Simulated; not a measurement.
# The substitutional impurity P_H in MgH2 (Pbcn) at charge 0, part 2 of 2

One charge state (0) of a substitutional impurity in MgH2 (Pbcn), run in a cell of 96 host atoms with 1 H taken out and 1 P put in.

Plane-wave PAW DFT, PBEsol; relaxation and single points of a defect supercell.

So far. Step 2 (Geometry, PBEsol): Among the atoms that came to bonding distance: H33–P68 1.44 Å (from 2.78).

### Step 3. Single point

Level of this step: plane-wave PAW DFT, PBEsol; single point of a neutral defect supercell on the structure relaxed with PBEsol.

Defect states can disperse in a cell of this size, so the energy is taken again at a 2×2×2 shifted mesh, on the relaxed structure. This run also reports how far each state near the gap is spread.

The sampling is now a 2×2×2 shifted mesh.

Input file q0.point/input.yaml:

```yaml
crystal:
  checkpoint: "../q0.relax.run"
  host: checkpoint
basis:
  ecutwfc: 420
  xc_grid: 2
hamiltonian:
  xc: pbesol
kpoints:
  mp_grid: { grid: [2, 2, 2], shift: [0.5, 0.5, 0.5] }
scf:
  occupations: { method: fermi_dirac, width: 0.01 }
  max_iter: 60
output:
  forces: true
  eigenvalues: true
  charged_corrections:
    epsilon: [4.23, 4.33, 4.34]
    static_epsilon: [11.82, 11.4, 11.83]
    defect_position: [0.635002, 0.446964, 0.53945]
  eigenstates: { localisation: true }
  populations: true
  band_densities: [{ bands: [v1, v1] }, { bands: [c1, c1] }]
  write_density: true
  write_potential: true
  volumetric_format: npy
  elf: true
checkpoint:
  read: "../q0.relax.run"
  write: "../q0.point.run"
  compress: false
  write_wavefunctions: false
  write_every: 100000
```

Launch:

```console
$ dft run input.yaml --threads 4 --pin off --max-ram 7536MiB --backend cpu --events-out ev --progress --plain --runs-dir out
```

Numbers of over 12 decimals in the logs are rounded to 6 here.

Log:

```text
[...]
crystal.checkpoint: the structure is that of <dir>, a `relax` run, at its step 21: its result, under pbesol at a charge of 0 e; 96 atoms read, 0 with a starting moment; crystal.structure_sha256 for this input is
[...]
Crystal: 96 atoms, lattice volume = 945.341 Å³
Basis set: ecut = 420 eV, 18469 PW (Γ), exchange–correlation on 120×150×144 points (8 copies of the dense FFT grid, shifted against one another)
Bands: 290, of which v1, the nominal top of the filled ones, is band 194 counted from 1 (193 counted from 0)
Symmetry: 1 space group operations
[...]
k-points: 4 of 8 (time reversal used)
[...]
iter 1 solved again at ethr=9.04e-8 eV; its pass at ethr=3.10e-3 eV (dr2=3.51e-4 eV) is discarded
[...]
SCF iter   4: F=-62928.122580 eV  HF=-62928.122580 eV  |F-HF|=7.23e-9  |Δ(HF+E_count)|=   3.96e-7  Δρ=1.98e-6  dr2=4.57e-8  ethr=2.58e-11  ⟨swp⟩=17.2  Hψ=9772  notcnv=0
SCF 1 converged in 4 iterations: F = -62928.122580 eV  dr2 = 4.57e-8
[...]
SCF converged after 4 iterations
Free energy (F): -62928.122580 eV
[...]
Internal energy: -62928.122580 eV  (E = F + TS)
E sigma→0 (E₀):  -62928.122580 eV
Fermi energy:    4.709053 eV
[...]
--- Forces (eV/Å), atoms counted from 1 ---
  atom   1  Mg    -0.00451697    -0.00267747    -0.00274676
  atom   2  Mg    -0.00018507    -0.00251046     0.00156362
  [... 30 atoms left out ...]
  atom  33  H      0.01162375     0.00932915     0.00243066
  [... 15 atoms left out ...]
  atom  49  Mg    -0.00046761    -0.00452041    -0.00109330
  [... 5 atoms left out ...]
  atom  55  H     -0.00085436     0.00534225     0.00595518
  [... 6 atoms left out ...]
  atom  62  Mg    -0.00164634    -0.00121878     0.00724246
  [... 2 atoms left out ...]
  atom  65  H     -0.00377836     0.00106463     0.00547003
  [... 2 atoms left out ...]
  atom  68  P     -0.00791570    -0.00595218     0.00387495
  [... 1 atom left out ...]
  atom  70  H     -0.00116631    -0.00114974    -0.00021412
  [... 10 atoms left out ...]
  atom  81  H     -0.00029116     0.00358233     0.00827580
  [... 5 atoms left out ...]
  atom  87  Mg     0.00371688     0.00465506     0.00620021
  [... 8 atoms left out ...]
  atom  96  H     -0.00249385    -0.00334173    -0.00690098
  max |Σ_I F_I| component: 3.10e-5 eV/Å
--- Band table (eV) ---
[...]
[... further k-points left out ...]
--- Löwdin populations: 96 sites ---
  site symbol       q [e]
     0     Mg      8.5649
     1     Mg      8.5745
  [... 30 atoms left out ...]
    32      H      1.0395
  [... 15 atoms left out ...]
    48     Mg      8.5705
  [... 5 atoms left out ...]
    54      H      1.6621
  [... 6 atoms left out ...]
    61     Mg      8.5689
  [... 2 atoms left out ...]
    64      H      1.6640
  [... 2 atoms left out ...]
    67      P      6.2798
  [... 1 atom left out ...]
    69      H      1.6599
  [... 10 atoms left out ...]
    80      H      1.6558
  [... 5 atoms left out ...]
    86     Mg      8.5743
  [... 8 atoms left out ...]
    95      H      1.6656
  spilling = 0.007675 (of n_electrons = 388.000000)
--- Band densities, each state counted as filled ---
  window                                       electrons  max residual (eV)  cut levels
  bands: [v1, v1]                               2.000000             2.1e-9           0
  bands: [c1, c1]                               2.000000             2.2e-4           0
```

Elapsed: 86 s, on 4 threads of Arm Neoverse V1, shared host; peak memory 4.7 GiB; 5.4 min of CPU time.

Under PBEsol at a 2×2×2 shifted mesh the largest force component on this structure is 0.01 eV/Å.

States next to the filling edge at the first k-point, on the run's own zero (eigenstates.tsv). The participation number counts the atoms that a state is spread over, of 96; bands count from 0.

```csv
spin,band,energy (eV),occupation,participation,largest share on,share
both,188,2.151,2.00,44.9,H19,0.06
both,189,2.176,2.00,47.9,H43,0.05
both,190,2.321,2.00,36.0,H7,0.07
both,191,2.439,2.00,25.9,P68,0.15
both,192,2.506,2.00,21.2,P68,0.18
both,193,3.198,2.00,7.8,P68,0.32
both,194,6.245,0.00,60.7,P68,0.06
both,195,6.399,0.00,82.7,Mg49,0.02
both,196,6.518,0.00,76.1,Mg87,0.03
both,197,6.560,0.00,75.4,P68,0.04
both,198,6.808,0.00,78.7,Mg39,0.03
```

Under PBEsol at the first k-point of a 2×2×2 shifted mesh, the highest filled state is spread over 8 of 96 atoms, and the lowest empty one, 3.05 eV above it, is spread over 61 of 96 atoms.

Valence electrons by atom (Löwdin), nearest atoms first, with the excess over far atoms of the same element, which can also hold differences between inequivalent host sites (the log counts sites from 0):

```csv
atom,distance from the centre (Å),electrons,excess
P68,1.41,6.280,-
Mg49,2.02,8.571,0.000
H33,2.06,1.039,-0.630
Mg87,2.10,8.574,0.004
Mg62,2.29,8.569,-0.002
H65,2.45,1.664,-0.005
H81,2.48,1.656,-0.014
H70,2.64,1.660,-0.009
```

Smooth density of the highest filled band in the ac plane at fractional y = 0.447, through the centre, with atoms of H and Mg within 0.45 Å of it.

Values in Å⁻³, 13 rows by 16 columns, each cell a mean:
```
0.00 0.00 0.00 0.00 0.00 0.00 0.00 0.00 0.00 0.00 0.00 0.00 0.00 0.00 0.00 0.00
0.00 0.00 0.00 0.00 0.00 0.01 0.00 0.00 0.00 0.00 0.00 0.00 0.00 0.00 0.00 0.00
0.00 0.00 0.00 0.00 0.02 0.05 0.03 0.01 0.00 0.00 0.00 0.00 0.00 0.00 0.00 0.00
0.00 0.00 0.00 0.01 0.03 0.08 0.04 0.00 0.00 0.00 0.00 0.00 0.00 0.00 0.00 0.00
0.00 0.00 0.00 0.00 0.00 0.00 0.01 0.03 0.02 0.01 0.00 0.00 0.00 0.00 0.00 0.00
0.00 0.00 0.01 0.00 0.00 0.02 0.09 0.18 0.10 0.01 0.00 0.00 0.00 0.00 0.00 0.00
0.00 0.00 0.00 0.00 0.01 0.03 0.10 0.17 0.07 0.01 0.01 0.00 0.00 0.00 0.00 0.00
0.00 0.00 0.00 0.00 0.00 0.01 0.02 0.02 0.00 0.01 0.01 0.00 0.00 0.00 0.00 0.00
0.00 0.00 0.00 0.00 0.00 0.00 0.00 0.00 0.00 0.00 0.00 0.00 0.00 0.00 0.00 0.00
0.00 0.00 0.00 0.00 0.00 0.00 0.00 0.00 0.00 0.00 0.00 0.00 0.00 0.00 0.01 0.00
0.00 0.00 0.00 0.00 0.00 0.00 0.00 0.00 0.00 0.00 0.00 0.00 0.00 0.01 0.01 0.00
0.00 0.00 0.00 0.00 0.00 0.00 0.00 0.00 0.00 0.00 0.00 0.00 0.00 0.00 0.00 0.00
0.00 0.00 0.00 0.00 0.00 0.00 0.00 0.00 0.00 0.00 0.01 0.00 0.00 0.00 0.00 0.00
```
Columns run along a (9.0 Å), rows up along c (9.8 Å). Atoms in or near the plane, at fractional coordinates: H at (0.36, 0.21), H at (0.13, 0.05), Mg at (0.24, 0.89), H at (0.35, 0.74), H at (0.14, 0.54), H at (0.49, 0.37), Mg at (0.75, 0.36), H at (0.87, 0.21), H at (0.64, 0.03), Mg at (0.74, 0.87), H at (0.85, 0.70).

Smooth density of the lowest empty band in the ac plane at fractional y = 0.447, through the centre, with atoms of H and Mg within 0.45 Å of it.

Ten steps, logarithmic in the rise over the least value, from '0' (0.02 × 1e-2 Å⁻³) to '9' (4.89 × 1e-2 Å⁻³), each cell a mean:
```
2334321111000123333221112
3344321121000124443222222
3334322222100134443333333
3333200122100124433334433
3322100122210002332234433
3322100133321000222222333
3333222233332211122211223
3333333222233322333333222
3334444321123333344443222
2334444433212223445544322
3334444444443344555553222
3333334555555666666653222
3333345555434566676643113
3444344554456545665532113
3333333455689853444422223
3322333455689862213323333
2211234444678753100123332
2212344443456654311122222
1223445553245554321112211
1233455554234554432222211
1223445554334444433333221
1122334444333344332333322
2122112333222223321223222
2233200111111112221112222
```
Columns run along a (9.0 Å), rows up along c (9.8 Å). Atoms in or near the plane, at fractional coordinates: H at (0.36, 0.21), H at (0.13, 0.05), Mg at (0.24, 0.89), H at (0.35, 0.74), H at (0.14, 0.54), H at (0.49, 0.37), Mg at (0.75, 0.36), H at (0.87, 0.21), H at (0.64, 0.03), Mg at (0.74, 0.87), H at (0.85, 0.70).

ELF in the ac plane at fractional y = 0.447, through the centre, with atoms of H and Mg within 0.45 Å of it. It is the smooth field of the valence electrons, not physical close to the nuclei.

Ten even steps from '0' (0.22 × 1e-1) to '9' (9.99 × 1e-1), each cell a mean:
```
0487400012100389962001100
0011033201100024201101110
0000133200000000023310000
0010022113200000023310000
0011001489830001001113420
0011115999961001100379972
0000016999951000013899994
0011103788521110004999994
0257621233245653102799961
1699972113688887410245420
2899995126888888630000000
2899994136876678631011000
0488731025666666510001100
0022101103689875102200100
0000023201699972023320000
0001012101379851023320000
0011100135224310002213651
0001112699841000000169995
1000014999983000001599998
1011103899982000001599997
0378621489840035531279972
2799972123210389984113420
3999994100001699997200000
2899972111001699997201000
```
Columns run along a (9.0 Å), rows up along c (9.8 Å). Atoms in or near the plane, at fractional coordinates: H at (0.36, 0.21), H at (0.13, 0.05), Mg at (0.24, 0.89), H at (0.35, 0.74), H at (0.14, 0.54), H at (0.49, 0.37), Mg at (0.75, 0.36), H at (0.87, 0.21), H at (0.64, 0.03), Mg at (0.74, 0.87), H at (0.85, 0.70).

From the caveats of place-levels on the PBEsol run of this state at a 2×2×2 shifted mesh, each cut to its opening words:

- charge 0: its alignment with the host at atomic sites is doubtful: a part of the defect, H at [0.3650, 0.5530, 0.4606], stands 2.78 Å off the defect's place or the [...]

### Step 4. Outcome

| Property | Result |
| --- | --- |
| charge | 0 |
| total moment | none, the run has no spin polarisation |
| energy gained in the first finished relaxation of this state as set up | 8.19 eV, from the randomly displaced start |
| largest displacement from the ideal sites | 1.85 Å |
| neighbours of P68 | H 1.44, Mg 2.45, Mg 2.45, Mg 2.66, Mg 2.70, H 2.75, Mg 2.77, Mg 2.78, H 2.79 Å |
| move of P68 off its site | 1.41 Å |
| highest filled state at the first k-point | spread over 8 of 96 atoms |
| lowest empty state at the first k-point | 3.05 eV above it, spread over 61 of 96 atoms |

At charge 0 the cell relaxes by 8.19 eV from its start (a figure that depends in part on that start) in its first finished relaxation; after the last one (PBEsol) atoms stand up to 1.85 Å from the ideal sites; at the first k-point the highest filled state is spread over 8 of 96 atoms and the lowest empty one lies 3.05 eV above it. place-levels (PBEsol) holds charge 0 at 0 μB (lowest) and 2 μB (2.37 eV over the lowest), and puts (0/−1) at 3.82 eV (no change of the lowest state) above the valence top, with a gap of 3.40 eV. The energy fell by 8.187 eV from the randomly displaced start; against the sites as typed, H33 ends farthest off, by 1.85 Å, once the mean shift is taken out. P68 ends 1.41 Å from where it was put, so the defect's name tells the start alone. What this leaves open: the images are only 9.0 Å apart; PBEsol makes the gap too small and tends to spread out bound carriers.

[Logs are printed without paths, hosts, clocks, repeated set-up lines and the standing remarks that a program may print on its own settings, such as how far it seeks lower states.]

[Hosts, paths, dates, database ids (printed as entryN), source tags and the programs' standing remarks are cut or masked in the printed files.]

[A defect's name tells the site on which it was built; relaxed atoms can leave that site.]

[For some hosts the program warned that the k-mesh of the response run may be too coarse for force constants and the static dielectric constant; such warnings are not shown here.]
